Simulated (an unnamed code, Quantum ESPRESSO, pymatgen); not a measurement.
**Cr2CdSe4: relaxed cells against the measured structure**

A determination of Cr2CdSe4 (Kristallografiya 36 612 1991; from the Crystallography Open Database) has the symmetry Fd-3m by its coordinates and, in the standard setting, a = 10.7310 Å; the temperature isn't stated. Of 1 other database entry left by a screen for date, conditions and known doubts (one for each paper, copies merged, outliers from papers on other subjects dropped), 1 agrees within 0.3 % on the edges; its volume differs by +0.2 %. The calculations give a static lattice, without the thermal and zero-point expansion that the measured cell holds, so a cell somewhat smaller than measured can be the better one. Measured, Cr2CdSe4 is ferro- or ferrimagnetic below 130 K (as quoted in arxiv:cond-mat/0701080), and the spin runs start from parallel moments. How near does each level of theory come, and at what cost?

Calculated with the unnamed code; plane-wave DFT, scalar-relativistic, without spin-orbit coupling; levels PBEsol, PBEsol+U, LDA, PBEsol-D3(BJ) and r2SCAN-D4, program as each step says.

### 1. The starting structure

The structure is cubic, space group Fd-3m (No. 227). Conventional cell: a = 10.731 Å, b = 10.731 Å, c = 10.731 Å, α = 90.00°, β = 90.00°, γ = 90.00°. Nearest to Cr lie 6 Se at 2.54 Å. Cd has 4 Se at 2.59 Å nearest. Se has 3 Cr at 2.54 Å and 1 Cd at 2.59 Å nearest. Farther neighbours and most contacts between anions are not listed.

### 2. PBEsol, the base run

PBEsol is the base level; it sets the cell against which the other runs are read. The cutoff is 420 eV.

File input.yaml:

```yaml
crystal:
  lattice:
    - [0.0, 5.3655, 5.3655]
    - [5.3655, 0.0, 5.3655]
    - [5.3655, 5.3655, 0.0]
  atoms:
    - { symbol: Cr, position: [0.125, 0.125, 0.125], spin: 3.0 }
    - { symbol: Cr, position: [0.625, 0.125, 0.125], spin: 3.0 }
    - { symbol: Cr, position: [0.125, 0.125, 0.625], spin: 3.0 }
    - { symbol: Cr, position: [0.125, 0.625, 0.125], spin: 3.0 }
    - { symbol: Cd, position: [0.75, 0.75, 0.75] }
    - { symbol: Cd, position: [0.5, 0.5, 0.5] }
    - { symbol: Se, position: [0.8892, 0.8892, 0.8892] }
    - { symbol: Se, position: [0.9176, 0.3608, 0.3608] }
    - { symbol: Se, position: [0.8892, 0.8892, 0.3324] }
    - { symbol: Se, position: [0.3608, 0.9176, 0.3608] }
    - { symbol: Se, position: [0.3324, 0.8892, 0.8892] }
    - { symbol: Se, position: [0.3608, 0.3608, 0.3608] }
    - { symbol: Se, position: [0.8892, 0.3324, 0.8892] }
    - { symbol: Se, position: [0.3608, 0.3608, 0.9176] }
magnetization:
  spin_polarized: true
kpoints:
  mp_grid: { grid: [5, 5, 5] }
scf:
  occupations: { method: fermi_dirac, width: 0.05 }
hamiltonian:
  xc: pbesol
  pseudopotentials: { kind: paw, paw: { folder: soft_1 }, xc_functional: pbe }
relax:
  f_tol: 0.01
  max_steps: 60
  cell: { stress_tol: 0.02 }
output:
  forces: true
  stress: true
```

Run with:

```sh
dft run input.yaml --threads 4 --pin off --max-ram 8192MiB --backend cpu --events-out ev --progress --plain --runs-dir out
```

Numbers of over 12 decimals in the logs are rounded to 6 here.

Output:

```text
Engine: dft, x86_64-unknown-linux-gnu
Pseudopotentials: kind: paw
Pseudopotential: Cr, paw, valence charge 14, recommended cutoff 420 eV (normal), soft_1/Cr.paw
Pseudopotential: Cd, paw, valence charge 20, recommended cutoff 420 eV (normal), soft_1/Cd.paw
Pseudopotential: Se, paw, valence charge 16, recommended cutoff 420 eV (normal), soft_1/Se.paw
Functional definition: PBEsol
  exchange = pbesol_x
  correlation = pbesol_c
Crystal: 14 atoms, lattice volume = 308.930 Å³
Basis set: ecut = 420 eV, 5985 PW (Γ), exchange–correlation on 108×108×108 points (8 copies of the dense FFT grid, shifted against one another)
Bands: 142, of which v1, the nominal top of the filled ones, is band 112 counted from 1 (111 counted from 0)
Symmetry: 48 space group operations
Space group: Fd-3m (ITA 227), of the structure as read, at distance tolerance 6.8e-5 Å
Magnetic group: BNS 227.128 (UNI 1630), of the structure as read, at distance tolerance 6.8e-5 Å
k-points: 10 of 125
Non-local potential: Cr, projectors of the file, l = 0: 3, l = 1: 2, l = 2: 3, l = 3: 1
Non-local potential: Cd, projectors of the file, l = 0: 3, l = 1: 2, l = 2: 2, l = 3: 1
Non-local potential: Se, projectors of the file, l = 0: 2, l = 1: 2, l = 2: 3, l = 3: 1
PAW form: soft (Blöchl's): semilocal exchange-correlation on the pseudo side does not see the compensation charge
PAW frozen core: Cr, regenerated for the run's functional, and the local potential with it (the file was generated under x = pbe(κ = 0.804, μ = 0.219515), c = pbe(β = 0.066725))
PAW frozen core: Cd, regenerated for the run's functional, and the local potential with it (the file was generated under x = pbe(κ = 0.804, μ = 0.219515), c = pbe(β = 0.066725))
PAW frozen core: Se, regenerated for the run's functional, and the local potential with it (the file was generated under x = pbe(κ = 0.804, μ = 0.219515), c = pbe(β = 0.066725))
PAW one-centre angular grid: Cr, 590 points (default); XC on 64 Gauss nodes
PAW one-centre angular grid: Cd, 590 points (default); XC on 64 Gauss nodes
PAW one-centre angular grid: Se, 590 points (default); XC on 64 Gauss nodes
Initial density: superposition of atomic densities (chi_scale 0.1, normalization cell, long waves kept (reshape's long-wave potential 0.04 eV rms))
Starting moments: Σ|m| = 12 μB on 4 of 14 sites
Initial wavefunctions: pseudopotential atomic-orbital guess
Functional: x = pbesol(κ = 0.804, μ = 0.123457), c = pbesol(β = 0.046)
SCF iter   1: F=—  HF=-73168.328298 eV  |F-HF|=—  |Δ(HF+E_count)|=         —  Δρ=3.40e-2 (↑3.40e-2 ↓2.69e-2)  dr2=7.54e0  dr2_m=9.96e-1  M=11.934 μB ∫|m|=12.865 μB  β_m=0.30  ethr=3.10e-3  ⟨swp⟩=5.6  Hψ=9740  notcnv=0  defer=13
Mixer restart at iter 1: flushing history
preconditioner: auto → Kerker (q_TF=auto, 2.586 Å⁻¹)  [metal: Δε(μ)=0.078 eV  Ē_g=9.882 eV  σ=0.050 eV  W_gap=0.35  n_scr=88 (ndim 8)  ℏωp=20.7 eV  f_vac=0.053  D(μ)=1.09/eV (n_scr^D=0)]
spin=Collinear: Kerker preconditioning applied to the charge; magnetization (m = ρ↑ − ρ↓) channel mixes plain (no charge-response kernel on spin).
SCF iter   2: F=—  HF=-73166.763264 eV  |F-HF|=—  |Δ(HF+E_count)|=    1.57e0  Δρ=2.35e-2 (↑2.35e-2 ↓2.02e-2)  dr2=3.59e0  dr2_m=5.45e-1  M=11.971 μB ∫|m|=13.047 μB  β_m=0.62  ethr=3.10e-3  ⟨swp⟩=2.0  Hψ=3698  notcnv=0  defer=335
preconditioner: auto → Resta (q_TF=auto, 2.586 Å⁻¹)  ε∞=5.5  [insulator: Δε(μ)=0.268 eV  Ē_g=9.801 eV  σ=0.050 eV  W_gap=0.85  n_scr=88 (ndim 8)  ℏωp=20.7 eV  f_vac=0.056  D(μ)=0.45/eV (n_scr^D=0)  ε∞_Penn≈5.5]
spin=Collinear: Resta preconditioning applied to the charge; magnetization (m = ρ↑ − ρ↓) channel mixes plain (no charge-response kernel on spin).
SCF iter   3: F=—  HF=-73165.785980 eV  |F-HF|=—  |Δ(HF+E_count)|=   9.77e-1  Δρ=7.04e-3 (↑7.04e-3 ↓4.36e-3)  dr2=1.73e-1  dr2_m=5.44e-2  M=11.989 μB ∫|m|=13.575 μB  β_m=0.66  ethr=1.60e-3  ⟨swp⟩=2.3  Hψ=3913  notcnv=0  defer=335
SCF iter   4: F=—  HF=-73165.773006 eV  |F-HF|=—  |Δ(HF+E_count)|=         —  Δρ=2.72e-3 (↑1.02e-3 ↓2.72e-3)  dr2=5.18e-2  dr2_m=3.52e-3  M=11.992 μB ∫|m|=13.774 μB  β_m=0.66  ethr=7.71e-5  ⟨swp⟩=2.1  Hψ=5003  notcnv=0  defer=339
Mixer restart at iter 4: flushing history
SCF iter   5: F=—  HF=-73165.781301 eV  |F-HF|=—  |Δ(HF+E_count)|=   8.30e-3  Δρ=1.97e-3 (↑1.97e-3 ↓1.03e-3)  dr2=1.15e-2  dr2_m=4.48e-3  M=11.994 μB ∫|m|=13.848 μB  β_m=0.71  ethr=2.31e-5  ⟨swp⟩=2.0  Hψ=4882  notcnv=0  defer=365
SCF iter   6: F=—  HF=-73165.779730 eV  |F-HF|=—  |Δ(HF+E_count)|=   1.57e-3  Δρ=6.30e-4 (↑4.95e-4 ↓6.30e-4)  dr2=5.49e-3  dr2_m=3.84e-5  M=11.993 μB ∫|m|=13.836 μB  β_m=0.72  ethr=5.14e-6  ⟨swp⟩=2.0  Hψ=5304  notcnv=0  defer=378
SCF iter   7: F=—  HF=-73165.780528 eV  |F-HF|=—  |Δ(HF+E_count)|=   7.98e-4  Δρ=1.77e-4 (↑1.66e-4 ↓1.77e-4)  dr2=6.80e-4  dr2_m=5.47e-7  M=11.993 μB ∫|m|=13.862 μB  β_m=0.86  ethr=2.45e-6  ⟨swp⟩=2.0  Hψ=4161  notcnv=0  defer=379
SCF iter   8: F=—  HF=-73165.780993 eV  |F-HF|=—  |Δ(HF+E_count)|=   4.65e-4  Δρ=1.23e-4 (↑1.23e-4 ↓9.69e-5)  dr2=1.02e-4  dr2_m=4.35e-6  M=11.993 μB ∫|m|=13.858 μB  β_m=0.79  ethr=3.04e-7  ⟨swp⟩=2.0  Hψ=5027  notcnv=0  defer=379
[...]
SCF 1 converged in 13 iterations: F = -73165.781035 eV  dr2 = 3.30e-9
  greatest PAW one-centre occupation: 1.000 electrons in one spin orbital (limit 2), on the Cd atom at site 5 (counted from 0), in its partial waves of l = 0
relax step   1: F+E_penalty+E_count = -73165.78103511 eV  Δ(F+E_penalty+E_count) = +0.000e0 eV  max|allowed force component| = 2.158e-1 eV/Å  Δτ_max = 0.0000 Å  P = -1.477 GPa  Ω = 308.930 Å³  (13 SCF iters, dr2 threshold 1.00e-7 eV, accepted)
[...]
relax step   2: F+E_penalty+E_count = -73165.82493834 eV  Δ(F+E_penalty+E_count) = -4.390e-2 eV  max|allowed force component| = 1.272e-1 eV/Å  Δτ_max = 0.0367 Å  P = +0.256 GPa  Ω = 304.005 Å³  energy of the carried Pulay correction = +7.230e-4 eV  (9 SCF iters, dr2 threshold 1.40e-6 eV, accepted)
[...]
relax step   3: F+E_penalty+E_count = -73165.83768445 eV  Δ(F+E_penalty+E_count) = -1.275e-2 eV  max|allowed force component| = 1.123e-3 eV/Å  Δτ_max = 0.0142 Å  P = -0.079 GPa  Ω = 304.428 Å³  energy of the carried Pulay correction = +6.604e-4 eV  (8 SCF iters, dr2 threshold 1.01e-6 eV, accepted)
[...]
relax step   4: F+E_penalty+E_count = -73165.83780493 eV  Δ(F+E_penalty+E_count) = -1.205e-4 eV  max|allowed force component| = 5.122e-5 eV/Å  Δτ_max = 0.0003 Å  P = -0.013 GPa  Ω = 304.158 Å³  energy of the carried Pulay correction = +7.003e-4 eV  (8 SCF iters, dr2 threshold 1.55e-8 eV, accepted)
[...]
relax step   5: F+E_penalty+E_count = -73165.83705344 eV  Δ(F+E_penalty+E_count) = +7.515e-4 eV  max|allowed force component| = 8.650e-5 eV/Å  Δτ_max = 0.0000 Å  P = -0.011 GPa  Ω = 304.158 Å³  stress off target by 1.11e-2 GPa  SCF on the basis re-selected at this cell (its energy is not comparable with the rows above)  (10 SCF iters)
basis re-selected at this cell: Δ(F+E_penalty+E_count) = +7.515e-4 eV, ΔP = +0.002 GPa vs the last step (what re-selecting the basis moved, of the pressure what is left beyond the Pulay correction that the steps carried, after the strain that the cell walked since its last selection, with what the two solves' SCF thresholds leave and, on support functions, any second-order correction that the steps lacked; it is no m [...]
SCF converged after 10 iterations
Magnetization: 11.9882 μB (117.9941 up, 106.0059 down)
Absolute magnetization: 13.6732 μB (∫|ρ↑−ρ↓|, with the PAW one-centre terms)
Spin contamination: 0.3273 ħ² per cell (⟨S²⟩ above its minimum at these occupations)
Per-site moments (μB) at R_I (Å): [(2.793498, 1.037572), (2.793498, 1.037572), (2.793498, 1.037572), (2.793498, 1.037572), (0.012493, 1.070794), (0.012493, 1.070794), (-0.069939, 1.037572), (-0.069939, 1.037572), (-0.069939, 1.037572), (-0.069939, 1.037572), (-0.069939, 1.037572), (-0.069939, 1.037572), (-0.069939, 1.037572), (-0.069939, 1.037572)]
Free energy (F): -73165.837053 eV
Harris-Foulkes:  -73165.837053 eV  (|F-HF|=1.46e-11)
Internal energy: -73165.834934 eV  (E = F + TS)
E sigma→0 (E₀):  -73165.835994 eV
Entropy (-TS):   -0.002120 eV (-0.151 meV/atom)
Fermi energy:    9.707940 eV
--- Per-component energies (eV) ---
  E_band       = -4936.208624
  E_kinetic    = 2974.366006
  E_local      = -35118.436819  (includes V_loc(G=0)·N_el)
  E_nonlocal   = -2382.332584
  E_hartree    = 17505.769602
  E_xc         = -1444.797125
  E_vxc        = -1698.197492  (∫ρ·V_xc dr)
  E_paw        = -29526.138077  (= ΣΔE_a)
  E_vpaw       = -3723.147707  (= ΣTr[D̂ρ^β])
  E_aug_tail   = 0.000791  (compensation charges beyond the density's cutoff)
  E_ewald      = -25183.658262
  E_core_change = 9.391535  (= ΣΔE_core)
  E_smearing   = -0.002120  (= −TS)
  E_closure    = -0.000000  (closes the sum)
  Σ components = -73165.837053   (vs F -73165.837053, Δ=0.00e0)
--- Forces (eV/Å), atoms counted from 1 ---
  atom   1  Cr     0.00000000    -0.00000000    -0.00000000
  atom   2  Cr     0.00000000     0.00000000     0.00000000
  atom   3  Cr     0.00000000    -0.00000000    -0.00000000
  atom   4  Cr     0.00000000    -0.00000000    -0.00000000
  atom   5  Cd    -0.00000000    -0.00000000    -0.00000000
  atom   6  Cd     0.00000000     0.00000000     0.00000000
  atom   7  Se    -0.00008650    -0.00008650    -0.00008650
  atom   8  Se     0.00008650    -0.00008650    -0.00008650
  atom   9  Se     0.00008650     0.00008650    -0.00008650
  atom  10  Se    -0.00008650     0.00008650    -0.00008650
  atom  11  Se    -0.00008650     0.00008650     0.00008650
  atom  12  Se     0.00008650     0.00008650     0.00008650
  atom  13  Se     0.00008650    -0.00008650     0.00008650
  atom  14  Se    -0.00008650    -0.00008650     0.00008650
  max |Σ_I F_I| component: 8.23e-18 eV/Å
--- Stress (GPa, compression-positive) ---
       -0.011115      -0.000000      -0.000000
       -0.000000      -0.011115      -0.000000
       -0.000000      -0.000000      -0.011115
  P = ⅓ Tr σ = -0.0111 GPa (-0.111 kbar)
--- Relaxed structure (4 steps of the walk, 4 accepted, 1 SCFs on fresh bases) ---
  F+E_penalty+E_count = -73165.83705344 eV   max|allowed force component| = 8.650e-5 eV/Å   (the final SCF, on the basis selected at the relaxed cell)
  cell:  # Å, volume = 304.1581 Å³
    - [0, 5.337728, 5.337728]
    - [5.337728, 0, 5.337728]
    - [5.337728, 5.337728, 0]
  atoms:
    - { symbol: Cr, position: [0.125000, 0.125000, 0.125000] }
    - { symbol: Cr, position: [0.625000, 0.125, 0.125] }
    - { symbol: Cr, position: [0.125000, 0.125000, 0.625000] }
    - { symbol: Cr, position: [0.125, 0.625000, 0.125] }
    - { symbol: Cd, position: [0.750000, 0.750000, 0.750000] }
    - { symbol: Cd, position: [0.500000, 0.500000, 0.500000] }
    - { symbol: Se, position: [0.890390, 0.890390, 0.890390] }
    - { symbol: Se, position: [0.921169, 0.359610, 0.359610] }
    - { symbol: Se, position: [0.890390, 0.890390, 0.328831] }
    - { symbol: Se, position: [0.359610, 0.921169, 0.359610] }
    - { symbol: Se, position: [0.328831, 0.890390, 0.890390] }
    - { symbol: Se, position: [0.359610, 0.359610, 0.359610] }
    - { symbol: Se, position: [0.890390, 0.328831, 0.890390] }
    - { symbol: Se, position: [0.359610, 0.359610, 0.921169] }
```

The job ended after 70 s (4 threads of Intel Xeon Platinum 8488C (Sapphire Rapids), shared host; peak memory 1.7 GiB; 4.3 min of CPU time).

The PAW files were generated with PBE; the program regenerates their frozen core and local potential for this functional.

Step by step:

```csv
step,energy less that of the first step (eV),largest force component (eV/Å),pressure (GPa),volume (Å³)
1,0.0000,0.2158,-1.48,308.93
2,-0.0439,0.1272,0.26,304.00
3,-0.0566,0.0011,-0.08,304.43
4,-0.0568,0.0001,-0.01,304.16
5*,-0.0560,0.0001,-0.01,304.16
```

Relaxation steps marked * repeat the geometry before them on a plane-wave basis chosen anew for their cell, so energy and pressure can jump there.

The run keeps the 48 symmetry operations that it works with, so distortions that break them were not tested.

```csv
"conventional cell, symmetrised",before,after,change
a (Å),10.731,10.675,-0.5 %
b (Å),10.731,10.675,-0.5 %
c (Å),10.731,10.675,-0.5 %
volume (Å³/atom),22.07,21.73,-1.5 %
```

The atoms that moved most (Å, as changes of fractional coordinates times the final cell):

```csv
atom,dx,dy,dz,length
Se11,0.013,-0.013,-0.013,0.022
Se13,-0.013,0.013,-0.013,0.022
Se9,-0.013,-0.013,0.013,0.022
Se12,-0.013,-0.013,-0.013,0.022
Se8,-0.013,0.013,0.013,0.022
Se10,0.013,-0.013,0.013,0.022
Se14,0.013,0.013,-0.013,0.022
Se7,0.013,0.013,0.013,0.022
```

The relaxed structure:

```
Cr Cd Se
1.0
     0.00000    5.33773    5.33773
     5.33773    0.00000    5.33773
     5.33773    5.33773    0.00000
Cr Cd Se
4 2 8
Direct
  0.12500 0.12500 0.12500
  0.62500 0.12500 0.12500
  0.12500 0.12500 0.62500
  0.12500 0.62500 0.12500
  0.75000 0.75000 0.75000
  0.50000 0.50000 0.50000
  0.89039 0.89039 0.89039
  0.92117 0.35961 0.35961
  0.89039 0.89039 0.32883
  0.35961 0.92117 0.35961
  0.32883 0.89039 0.89039
  0.35961 0.35961 0.35961
  0.89039 0.32883 0.89039
  0.35961 0.35961 0.92117
```

Conventional cell: a = 10.6755 Å (-0.52 %); volume 21.726 Å³ an atom; total moment 11.99 μB a primitive cell.

PBEsol: volume error -1.5 %.

### 3. PBEsol+U (Cr 3.5 eV)

A Hubbard U localises the open shell, which usually raises moments and volume.

input.yaml, as its differences from that of step 2:

```diff
@@ -29,2 +29,5 @@
   pseudopotentials: { kind: paw, paw: { folder: soft_1 }, xc_functional: pbe }
+  hubbard:
+    sites: [{ species: Cr, l: d, u_eff: 3.5 }]
+    projectors: ortho-atomic
 relax:
```

Output:

```text
[...]
Crystal: 14 atoms, lattice volume = 308.930 Å³
Basis set: ecut = 420 eV, 5985 PW (Γ), exchange–correlation on 108×108×108 points (8 copies of the dense FFT grid, shifted against one another)
Bands: 142, of which v1, the nominal top of the filled ones, is band 112 counted from 1 (111 counted from 0)
Symmetry: 48 space group operations
[...]
- { symbol: Cr, position: [0.125, 0.625000, 0.125] }
    - { symbol: Cd, position: [0.750000, 0.750000, 0.750000] }
    - { symbol: Cd, position: [0.5, 0.5, 0.5] }
[...]
- { symbol: Se, position: [0.331534, 0.889489, 0.889489] }
    - { symbol: Se, position: [0.360511, 0.360511, 0.360511] }
    - { symbol: Se, position: [0.889489, 0.331534, 0.889489] }
    - { symbol: Se, position: [0.360511, 0.360511, 0.918466] }
[key lines of the parts left out:]
SCF converged after 9 iterations
Magnetization: 12.0006 μB (118.0003 up, 105.9997 down)
Free energy (F): -73157.945680 eV
Fermi energy:    9.107447 eV
P = ⅓ Tr σ = 0.0035 GPa (0.035 kbar)
```

Wall time 97 s (4 threads); peak memory 2 GiB.

Conventional cell: a = 10.7897 Å (+0.55 %); volume 22.431 Å³ an atom; total moment 12.00 μB a primitive cell.

PBEsol+U (Cr 3.5 eV): volume error +1.7 %, against -1.5 % for PBEsol; the edges move by 1.07 % at most.

### 4. PBEsol, fixed cell

Holding the measured cell shows how hard the functional pushes on it, and relaxing the atoms shows whether the given positions are at rest.

input.yaml, as its differences from that of step 3:

```diff
@@ -29,5 +29,2 @@
   pseudopotentials: { kind: paw, paw: { folder: soft_1 }, xc_functional: pbe }
-  hubbard:
-    sites: [{ species: Cr, l: d, u_eff: 3.5 }]
-    projectors: ortho-atomic
 relax:
@@ -35,3 +32,2 @@
   max_steps: 60
-  cell: { stress_tol: 0.02 }
 output:
```

Output:

```text
[...]
- { symbol: Se, position: [0.921722, 0.359426, 0.359426] }
    - { symbol: Se, position: [0.890574, 0.890574, 0.328278] }
    - { symbol: Se, position: [0.359426, 0.921722, 0.359426] }
    - { symbol: Se, position: [0.328278, 0.890574, 0.890574] }
    - { symbol: Se, position: [0.359426, 0.359426, 0.359426] }
    - { symbol: Se, position: [0.890574, 0.328278, 0.890574] }
    - { symbol: Se, position: [0.359426, 0.359426, 0.921722] }
[key lines of the parts left out:]
SCF converged after 3 iterations
Magnetization: 11.9902 μB (117.9951 up, 106.0049 down)
Free energy (F): -73165.819549 eV
Fermi energy:    9.467310 eV
P = ⅓ Tr σ = -1.1519 GPa (-11.519 kbar)
```

It took 38 s on 4 threads; peak memory 1.6 GiB; 2.4 min of CPU time.

Fixed cell: the pressure is -1.2 GPa, so this level wants a smaller cell; atoms move by 0.026 Å at most.

### 5. LDA

The local density approximation comes next; it usually gives cells that are too small.

input.yaml, as its differences from that of step 4:

```diff
@@ -27,3 +27,3 @@
 hamiltonian:
-  xc: pbesol
+  xc: lda
   pseudopotentials: { kind: paw, paw: { folder: soft_1 }, xc_functional: pbe }
@@ -32,2 +32,3 @@
   max_steps: 60
+  cell: { stress_tol: 0.02 }
 output:
```

Output:

```text
[...]
Crystal: 14 atoms, lattice volume = 308.930 Å³
Basis set: ecut = 420 eV, 5985 PW (Γ)
Bands: 142, of which v1, the nominal top of the filled ones, is band 112 counted from 1 (111 counted from 0)
Symmetry: 48 space group operations
[...]
k-points: 10 of 125
[...]
Starting moments: Σ|m| = 12 μB on 4 of 14 sites
[...]
- { symbol: Se, position: [0.920821, 0.359726, 0.359726] }
    - { symbol: Se, position: [0.890274, 0.890274, 0.329179] }
    - { symbol: Se, position: [0.359726, 0.920821, 0.359726] }
    - { symbol: Se, position: [0.329179, 0.890274, 0.890274] }
    - { symbol: Se, position: [0.359726, 0.359726, 0.359726] }
    - { symbol: Se, position: [0.890274, 0.329179, 0.890274] }
    - { symbol: Se, position: [0.359726, 0.359726, 0.920821] }
[key lines of the parts left out:]
SCF converged after 4 iterations
Magnetization: 11.9765 μB (117.9883 up, 106.0117 down)
Free energy (F): -72600.213511 eV
Fermi energy:    10.101685 eV
P = ⅓ Tr σ = -0.0003 GPa (-0.003 kbar)
```

Wall time 74 s (4 threads); peak memory 1.6 GiB.

Conventional cell: a = 10.5522 Å (-1.67 %); volume 20.982 Å³ an atom; total moment 11.98 μB a primitive cell.

LDA: volume error -4.9 %, against -1.5 % for PBEsol; the edges move by 1.15 % at most.

[end of part 1 of 2]

[Logs are printed without paths, hosts, clocks, repeated set-up lines and the standing remarks that a program may print on its own settings, such as how far it seeks lower states.]

[Hosts, paths, dates, database ids (printed as entryN), source tags and the programs' standing remarks are cut or masked in the printed files.]

[Quantum ESPRESSO's closing line is left out.]

[This study's Quantum ESPRESSO runs used version 7.5.]
